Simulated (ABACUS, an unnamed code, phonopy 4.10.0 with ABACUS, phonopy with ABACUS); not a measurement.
# LiPb (Pm-3m): converging finite-displacement phonons, part 2 of 2

Wanted: convergence of finite-displacement phonons of LiPb (Pm-3m).

ABACUS 3.10.1; DFT LDA, scalar-relativistic, plane waves, PseudoDojo norm-conserving pseudopotentials (first level; the others are named where they enter).

So far, highest optical zone-centre mode (no LO-TO term) (cm⁻¹): step 5 (force constants by phonopy, shift 0.001 Å) 243; step 7 (displacement 0.005 Å) 241.

The database entry behind the starting cell is an old determination (1941), so it need not match the best structure at ambient conditions.

## (9) Forces on displaced atoms, shift 0.05 Å

No relaxation ended before, so this is the starting cell.

Input file forces.py:

```python
import os
import numpy as np
from ase.io import read, write
import re
import subprocess
from ase.calculators.calculator import Calculator, all_changes
from ase.data import atomic_masses, atomic_numbers
from ase.units import Bohr, GPa
from glob import glob

INPUT = """INPUT_PARAMETERS
calculation scf
basis_type pw
dft_functional lda
ecutwfc 66.0
pseudo_dir ../pseudo
smearing_method fd
smearing_sigma 0.00735
scf_thr 1e-10
scf_nmax 200
mixing_type broyden
mixing_beta 0.5
symmetry 1
cal_force 1
cal_stress 0
"""
KPT = "K_POINTS\n0\nGamma\n12 12 12 0 0 0\n"


class Abacus(Calculator):
    implemented_properties = ['energy', 'free_energy', 'forces', 'stress']

    def calculate(self, atoms=None, properties=None, system_changes=all_changes):
        super().calculate(atoms, properties, system_changes)
        a, d = self.atoms, self.directory
        elements = list(dict.fromkeys(a.symbols))
        stru = 'ATOMIC_SPECIES\n' + ''.join(f'{e} {atomic_masses[atomic_numbers[e]]:.4f} {e}.upf\n' for e in elements)
        stru += f'\nLATTICE_CONSTANT\n{1 / Bohr:.10f}\n\nLATTICE_VECTORS\n' + ''.join('%.10f %.10f %.10f\n' % tuple(v) for v in a.cell)
        stru += '\nATOMIC_POSITIONS\nDirect\n'
        for e in elements:
            x = a.get_scaled_positions(wrap=False)[a.symbols == e]
            stru += f'\n{e}\n0.0\n{len(x)}\n' + ''.join('%.10f %.10f %.10f 1 1 1\n' % tuple(v) for v in x)
        os.makedirs(d, exist_ok=True)
        for name, text in (('INPUT', INPUT), ('KPT', KPT), ('STRU', stru)):
            open(f'{d}/{name}', 'w').write(text)
        subprocess.run('abacus > abacus.out', shell=True, cwd=d, check=True)
        log = open(f'{d}/OUT.ABACUS/running_scf.log').read()
        if 'convergence has not been achieved' in log:
            raise RuntimeError('SCF not converged')
        rows = lambda head, n, k: np.array([l.split()[-3:] for l in log.split(head)[-1].split('\n') if len(l.split()) == k and re.search(r'\d\.\d', l)][:n], float)
        self.results['energy'] = self.results['free_energy'] = float(re.findall(r'!FINAL_ETOT_IS\s+(\S+)', log)[-1])
        self.results['forces'] = rows('TOTAL-FORCE (eV/Angstrom)', len(a), 4)
        if 'TOTAL-STRESS' in log:
            self.results['stress'] = -rows('TOTAL-STRESS (KBAR)', 3, 3).flat[[0, 4, 8, 5, 2, 1]] * 0.1 * GPa


def calculator(label):
    return Abacus(directory=label)

forces = []
for name in sorted(glob('POSCAR-*')):
    atoms = read(name, format='vasp')
    atoms.calc = calculator(name.replace('POSCAR', 'disp'))
    forces.append(atoms.get_forces())
    print(name, 'energy', round(atoms.get_potential_energy(), 6), 'eV  largest force', round(float(abs(forces[-1]).max()), 5), 'eV/A', flush=True)
np.save('forces.npy', np.array(forces))
```

Input file POSCAR:

```
Li Pb
 1.0000000000000000
     3.5219999999999998    0.0000000000000000    0.0000000000000000
     0.0000000000000000    3.5219999999999998    0.0000000000000000
     0.0000000000000000    0.0000000000000000    3.5219999999999998
 Li  Pb 
   1   1
Direct
  0.4999999999999999  0.4999999999999999  0.4999999999999999
  0.0000000000000000  0.0000000000000000  0.0000000000000000
```

Input file displace.py:

```python
import phonopy
from phonopy.interface.calculator import read_crystal_structure, write_supercells_with_displacements

cell, info = read_crystal_structure('POSCAR', interface_mode='vasp')
ph = phonopy.Phonopy(cell, supercell_matrix=[1, 1, 1], primitive_matrix='P')
ph.generate_displacements(distance=0.05)
write_supercells_with_displacements('vasp', ph.supercell, ph.supercells_with_displacements)
ph.save('phonopy_disp.yaml')
print(len(ph.supercells_with_displacements), 'displaced supercells of', len(ph.supercell), 'atoms')
```

Launch:

```console
> python displace.py
> OMP_NUM_THREADS=2 python forces.py
```

Log:

```text
Info: Local MPI proc number: 1,OpenMP thread number: 2,Total thread number: 2,Local thread limit: 32
POSCAR-001 energy -2105.960227 eV  largest force 0.0718 eV/A
Info: Local MPI proc number: 1,OpenMP thread number: 2,Total thread number: 2,Local thread limit: 32
POSCAR-002 energy -2105.960241 eV  largest force 0.07181 eV/A
```

The largest force component is 0.072 eV/Å.

## (10) Force constants by phonopy, shift 0.05 Å

Input file phonons.py:

```python
import numpy as np
import phonopy

ph = phonopy.load('phonopy_disp.yaml', produce_fc=False, is_nac=False)
f = np.load('forces.npy')
ph.forces = f - f.mean(axis=1, keepdims=True)
ph.produce_force_constants()
ph.symmetrize_force_constants()
ph.run_qpoints([[0, 0, 0]])
print('THz', np.round(ph.qpoints.frequencies[0], 3))
ph.set_irreps([0, 0, 0], degeneracy_tolerance=0.05)
ph.show_irreps()
```

Launch:

```console
> python phonons.py
```

Log:

```text
THz [-0.     0.     0.     7.229  7.229  7.229]

-------------------------------
  Irreducible representations
-------------------------------
q-point: [0. 0. 0.]
Point group: m-3m
Point group at q-point: m-3m

Original rotation matrices:

     1         2         3         4         5         6
 --------  --------  --------  --------  --------  --------
  1  0  0  -1  0  0   0 -1  0   0  1  0  -1  0  0   1  0  0
  0  1  0   0 -1  0   1  0  0  -1  0  0   0 -1  0   0  1  0
  0  0  1   0  0 -1   0  0  1   0  0 -1   0  0  1   0  0 -1

     7         8         9        10        11        12
 --------  --------  --------  --------  --------  --------
[...]
13        14        15        16        17        18
 --------  --------  --------  --------  --------  --------
[...]
37        38        39        40        41        42
[...]
43        44        45        46        47        48
[...]
Transformation matrix:

 1.000  0.000  0.000
 0.000  1.000  0.000
 0.000  0.000  1.000

[...]
C4        S4       C4^2       sgh       C2        sgd
[...]
C4^2       sgh       C2        sgd       C3        S6
[...]
C2        sgd       C3        S6        C4        S4
[...]
C3        S6        C2        sgd       C3        S6
[...]
C4        S4        C3        S6        C4        S4
[...]
C3        S6        C2        sgd       C3        S6
 --------  --------  --------  --------  --------  --------
[...]
C2        sgd       C3        S6        C4        S4
 --------  --------  --------  --------  --------  --------
[...]
0  0 -1   0  0  1   0  0 -1   0  0  1   0  0 -1   0  0  1
  0 -1  0   0  1  0  -1  0  0   1  0  0   0  1  0   0 -1  0

Character table:

  1 (  -0.000): T1u
    ( 3,   0.0) ( 3, 180.0) ( 1,   0.0) ( 1, 180.0) ( 1, 180.0) ( 1,   0.0)
    ( 1,   0.0) ( 1, 180.0) ( 1, 180.0) ( 1,   0.0) ( 1, 180.0) ( 1,   0.0)
    ( 1, 180.0) ( 1,   0.0) ( 1, 180.0) ( 1,   0.0) ( 0,   0.0) ( 0,   0.0)
[...]
4 (   7.229): T1u
[...]
( 0,   0.0) ( 0,   0.0) ( 1, 180.0) ( 1,   0.0) ( 0,   0.0) ( 0,   0.0)
    ( 1, 180.0) ( 1,   0.0) ( 0,   0.0) ( 0,   0.0) ( 1,   0.0) ( 1, 180.0)
```

The highest optical mode goes from 242.9 cm⁻¹ in the first run to 241.1 cm⁻¹ in the same cell.

## (11) The two compared: ABACUS LDA PseudoDojo 66, shift 0.001 A and ABACUS LDA PseudoDojo 66, shift 0.05 A

Modes are paired by rank here, not by symmetry.

Numbers from this step:

```yaml
root_mean_square_difference: 1.74 cm⁻¹
largest_difference: 1.74 cm⁻¹
```

Mode numbers are those of the first run; the acoustic modes at Γ are left out. Frequencies side by side, by row:

```
q (reciprocal lattice)  mode  ABACUS LDA PseudoDojo 66, shift 0.001 A (cm⁻¹)  ABACUS LDA PseudoDojo 66, shift 0.05 A (cm⁻¹)
                 0 0 0     4                                           242.9                                          241.1
                 0 0 0     5                                           242.9                                          241.1
                 0 0 0     6                                           242.9                                          241.1
```

The largest difference on the solved modes is 1.74 cm⁻¹, 0.72 % of the first level's highest frequency.

## (12) Displaced cells, shift 0.1 Å

No relaxation ended before, so this is the starting cell.

forces.py is that of step 9.

POSCAR is that of step 9.

displace.py: that of step 9 with these lines changed.

```diff
@@ -5,3 +5,3 @@
 ph = phonopy.Phonopy(cell, supercell_matrix=[1, 1, 1], primitive_matrix='P')
-ph.generate_displacements(distance=0.05)
+ph.generate_displacements(distance=0.1)
 write_supercells_with_displacements('vasp', ph.supercell, ph.supercells_with_displacements)
```

Launch:

```console
> python displace.py
> OMP_NUM_THREADS=2 python forces.py
```

Log:

```text
Info: Local MPI proc number: 1,OpenMP thread number: 2,Total thread number: 2,Local thread limit: 32
POSCAR-001 energy -2105.954876 eV  largest force 0.14313 eV/A
Info: Local MPI proc number: 1,OpenMP thread number: 2,Total thread number: 2,Local thread limit: 32
POSCAR-002 energy -2105.95485 eV  largest force 0.14314 eV/A
```

The largest force component is 0.14 eV/Å.

## (13) Force constants by phonopy, shift 0.1 Å

phonons.py is that of step 10.

Launch:

```console
> python phonons.py
```

Log:

```text
THz [0.    0.    0.    7.217 7.217 7.217]

-------------------------------
  Irreducible representations
-------------------------------
q-point: [0. 0. 0.]
Point group: m-3m
Point group at q-point: m-3m

Original rotation matrices:

     1         2         3         4         5         6
 --------  --------  --------  --------  --------  --------
  1  0  0  -1  0  0   0 -1  0   0  1  0  -1  0  0   1  0  0
  0  1  0   0 -1  0   1  0  0  -1  0  0   0 -1  0   0  1  0
  0  0  1   0  0 -1   0  0  1   0  0 -1   0  0  1   0  0 -1

     7         8         9        10        11        12
 --------  --------  --------  --------  --------  --------
[...]
13        14        15        16        17        18
 --------  --------  --------  --------  --------  --------
[...]
37        38        39        40        41        42
[...]
43        44        45        46        47        48
[...]
Transformation matrix:

 1.000  0.000  0.000
 0.000  1.000  0.000
 0.000  0.000  1.000

Rotation matrices after transformation matrix:

[...]
C4        S4       C4^2       sgh       C2        sgd
[...]
C4^2       sgh       C2        sgd       C3        S6
[...]
C2        sgd       C3        S6        C4        S4
[...]
C3        S6        C2        sgd       C3        S6
[...]
C4        S4        C3        S6        C4        S4
[...]
C3        S6        C2        sgd       C3        S6
 --------  --------  --------  --------  --------  --------
[...]
C2        sgd       C3        S6        C4        S4
 --------  --------  --------  --------  --------  --------
[...]
0  0 -1   0  0  1   0  0 -1   0  0  1   0  0 -1   0  0  1
  0 -1  0   0  1  0  -1  0  0   1  0  0   0  1  0   0 -1  0

Character table:

  1 (  -0.000): T1u
    ( 3,   0.0) ( 3, 180.0) ( 1,   0.0) ( 1, 180.0) ( 1, 180.0) ( 1,   0.0)
    ( 1,   0.0) ( 1, 180.0) ( 1, 180.0) ( 1,   0.0) ( 1, 180.0) ( 1,   0.0)
    ( 1, 180.0) ( 1,   0.0) ( 1, 180.0) ( 1,   0.0) ( 0,   0.0) ( 0,   0.0)
[...]
4 (   7.217): T1u
[...]
( 0,   0.0) ( 0,   0.0) ( 1, 180.0) ( 1,   0.0) ( 0,   0.0) ( 0,   0.0)
    ( 1, 180.0) ( 1,   0.0) ( 0,   0.0) ( 0,   0.0) ( 1,   0.0) ( 1, 180.0)
```

The highest optical mode goes from 242.9 cm⁻¹ in the first run to 240.7 cm⁻¹ in the same cell.

## (14) Side by side: ABACUS LDA PseudoDojo 66, shift 0.001 A and ABACUS LDA PseudoDojo 66, shift 0.1 A

Modes are paired by rank here, not by symmetry.

Numbers from this step:

| Quantity | Value |
| --- | --- |
| root-mean-square difference | 2.14 cm⁻¹ |
| largest difference | 2.14 cm⁻¹ |

Mode numbers are those of the first run; the acoustic modes at Γ are left out. Frequencies side by side, by row:

```
q (reciprocal lattice)  mode  ABACUS LDA PseudoDojo 66, shift 0.001 A (cm⁻¹)  ABACUS LDA PseudoDojo 66, shift 0.1 A (cm⁻¹)
                 0 0 0     4                                           242.9                                         240.7
                 0 0 0     5                                           242.9                                         240.7
                 0 0 0     6                                           242.9                                         240.7
```

The largest difference on the solved modes is 2.1 cm⁻¹, 0.88 % of the first level's highest frequency.

## (15) Displaced cells, shift 0.2 Å

No relaxation ended before, so this is the starting cell.

forces.py is that of step 12.

POSCAR is that of step 12.

displace.py: that of step 12 with these lines changed.

```diff
@@ -5,3 +5,3 @@
 ph = phonopy.Phonopy(cell, supercell_matrix=[1, 1, 1], primitive_matrix='P')
-ph.generate_displacements(distance=0.1)
+ph.generate_displacements(distance=0.2)
 write_supercells_with_displacements('vasp', ph.supercell, ph.supercells_with_displacements)
```

Launch:

```console
> python displace.py
> OMP_NUM_THREADS=2 python forces.py
```

Log:

```text
Info: Local MPI proc number: 1,OpenMP thread number: 2,Total thread number: 2,Local thread limit: 32
POSCAR-001 energy -2105.933518 eV  largest force 0.28304 eV/A
Info: Local MPI proc number: 1,OpenMP thread number: 2,Total thread number: 2,Local thread limit: 32
POSCAR-002 energy -2105.933487 eV  largest force 0.283 eV/A
```

The largest force component is 0.28 eV/Å.

## (16) From forces to phonons, shift 0.2 Å

phonons.py is that of step 13.

Launch:

```console
> python phonons.py
```

Log:

```text
THz [-0.     0.     0.     7.176  7.176  7.176]

-------------------------------
  Irreducible representations
-------------------------------
q-point: [0. 0. 0.]
Point group: m-3m
Point group at q-point: m-3m

Original rotation matrices:

     1         2         3         4         5         6
 --------  --------  --------  --------  --------  --------
  1  0  0  -1  0  0   0 -1  0   0  1  0  -1  0  0   1  0  0
  0  1  0   0 -1  0   1  0  0  -1  0  0   0 -1  0   0  1  0
  0  0  1   0  0 -1   0  0  1   0  0 -1   0  0  1   0  0 -1

     7         8         9        10        11        12
 --------  --------  --------  --------  --------  --------
[...]
13        14        15        16        17        18
 --------  --------  --------  --------  --------  --------
[...]
37        38        39        40        41        42
[...]
43        44        45        46        47        48
[...]
Transformation matrix:

 1.000  0.000  0.000
 0.000  1.000  0.000
 0.000  0.000  1.000

[...]
C4        S4       C4^2       sgh       C2        sgd
[...]
C4^2       sgh       C2        sgd       C3        S6
[...]
C2        sgd       C3        S6        C4        S4
[...]
C3        S6        C2        sgd       C3        S6
[...]
C4        S4        C3        S6        C4        S4
[...]
C3        S6        C2        sgd       C3        S6
 --------  --------  --------  --------  --------  --------
[...]
C2        sgd       C3        S6        C4        S4
 --------  --------  --------  --------  --------  --------
[...]
0  0 -1   0  0  1   0  0 -1   0  0  1   0  0 -1   0  0  1
  0 -1  0   0  1  0  -1  0  0   1  0  0   0  1  0   0 -1  0

Character table:

  1 (  -0.000): T1u
    ( 3,   0.0) ( 3, 180.0) ( 1,   0.0) ( 1, 180.0) ( 1, 180.0) ( 1,   0.0)
    ( 1,   0.0) ( 1, 180.0) ( 1, 180.0) ( 1,   0.0) ( 1, 180.0) ( 1,   0.0)
    ( 1, 180.0) ( 1,   0.0) ( 1, 180.0) ( 1,   0.0) ( 0,   0.0) ( 0,   0.0)
[...]
4 (   7.176): T1u
[...]
( 0,   0.0) ( 0,   0.0) ( 1, 180.0) ( 1,   0.0) ( 0,   0.0) ( 0,   0.0)
    ( 1, 180.0) ( 1,   0.0) ( 0,   0.0) ( 0,   0.0) ( 1,   0.0) ( 1, 180.0)
```

The highest optical mode goes from 243 cm⁻¹ in the first run to 239 cm⁻¹ in the same cell.

## (17) The two compared: ABACUS LDA PseudoDojo 66, shift 0.001 A and ABACUS LDA PseudoDojo 66, shift 0.2 A

Numbers from this step:

```yaml
root_mean_square_difference: 3.51 cm⁻¹
largest_difference: 3.51 cm⁻¹
```

Optical modes, paired by symmetry label. Frequencies side by side, by row:

```
q (reciprocal lattice)  mode  ABACUS LDA PseudoDojo 66, shift 0.001 A (cm⁻¹)  ABACUS LDA PseudoDojo 66, shift 0.2 A (cm⁻¹)
                 0 0 0     4                                           242.9                                         239.4
                 0 0 0     5                                           242.9                                         239.4
                 0 0 0     6                                           242.9                                         239.4
```

The largest difference on the solved modes is 3.5 cm⁻¹, 1.4 % of the first level's highest frequency, on a mode that goes from 243 to 239 cm⁻¹.

## (18) All levels side by side

Results are set side by side.

Optical modes at the zone centre, no LO-TO term. Levels:

```
                                  level  volume (Å³/atom)  highest (cm⁻¹)  median (cm⁻¹)  lowest optical (cm⁻¹)  imaginary modes
ABACUS LDA PseudoDojo 66, shift 0.001 A             21.84           242.9          242.9                  242.9                0
ABACUS LDA PseudoDojo 66, shift 0.005 A             21.84           241.1          241.1                  241.1                0
 ABACUS LDA PseudoDojo 66, shift 0.05 A             21.84           241.1          241.1                  241.1                0
  ABACUS LDA PseudoDojo 66, shift 0.1 A             21.84           240.7          240.7                  240.7                0
  ABACUS LDA PseudoDojo 66, shift 0.2 A             21.84           239.4          239.4                  239.4                0
```

The highest mode spans 239.4 to 242.9 cm⁻¹ over the rows.

## (19) Results

```yaml
highest_and_lowest_optical_mode_abacus_lda_pseudodojo_66_shift_0p001_a: 243 and 243 cm⁻¹
highest_and_lowest_optical_mode_abacus_lda_pseudodojo_66_shift_0p005_a: 241 and 241 cm⁻¹
highest_and_lowest_optical_mode_abacus_lda_pseudodojo_66_shift_0p05_a: 241 and 241 cm⁻¹
highest_and_lowest_optical_mode_abacus_lda_pseudodojo_66_shift_0p1_a: 241 and 241 cm⁻¹
highest_and_lowest_optical_mode_abacus_lda_pseudodojo_66_shift_0p2_a: 239 and 239 cm⁻¹
highest_optical_zone_centre_mode_no_lo_to_term_first_level: 242.9 cm⁻¹
```

Of the settings tried, shift 0.005 Å and shift 0.05 Å hold all modes within 2 cm⁻¹ of the first run, whose highest mode lies at 243 cm⁻¹. With ABACUS LDA the optical modes of LiPb at the zone centre lie at 243 cm⁻¹, so it is stable at Γ. The rows at large shifts hold anharmonic terms. No row of the table has an imaginary mode at the zone centre; other wavevectors were not solved. Against the first run, shift 0.05 Å comes nearest (1.7 cm⁻¹ at most) and shift 0.2 Å is farthest (3.5 cm⁻¹). The first run is the reference of this series, not a converged limit; all members share the starting cell, since no relaxation ended. These are harmonic frequencies in the cell as listed, which was not relaxed: anharmonic shifts and linewidths are left out, and soft modes can hang on that cell. Spin-orbit coupling is left out, which can matter for the heavy elements here. In a metal the frequencies hang on the k mesh and the smearing, most of all near Kohn anomalies. The runs are without spin polarisation, although the cell has an odd electron count or an open d or f shell, so a magnetic state was not tested. The unnamed code's run uses PAW files made for PBE under another functional.

[Host names and launcher messages were left out of these logs when they were recorded.]

[Logs are printed without paths, hosts, clocks, repeated set-up lines and the standing remarks that a program may print on its own settings, such as how far it seeks lower states.]

[Hosts, paths, dates, database ids (printed as entryN), source tags and the programs' standing remarks are cut or masked in the printed files.]
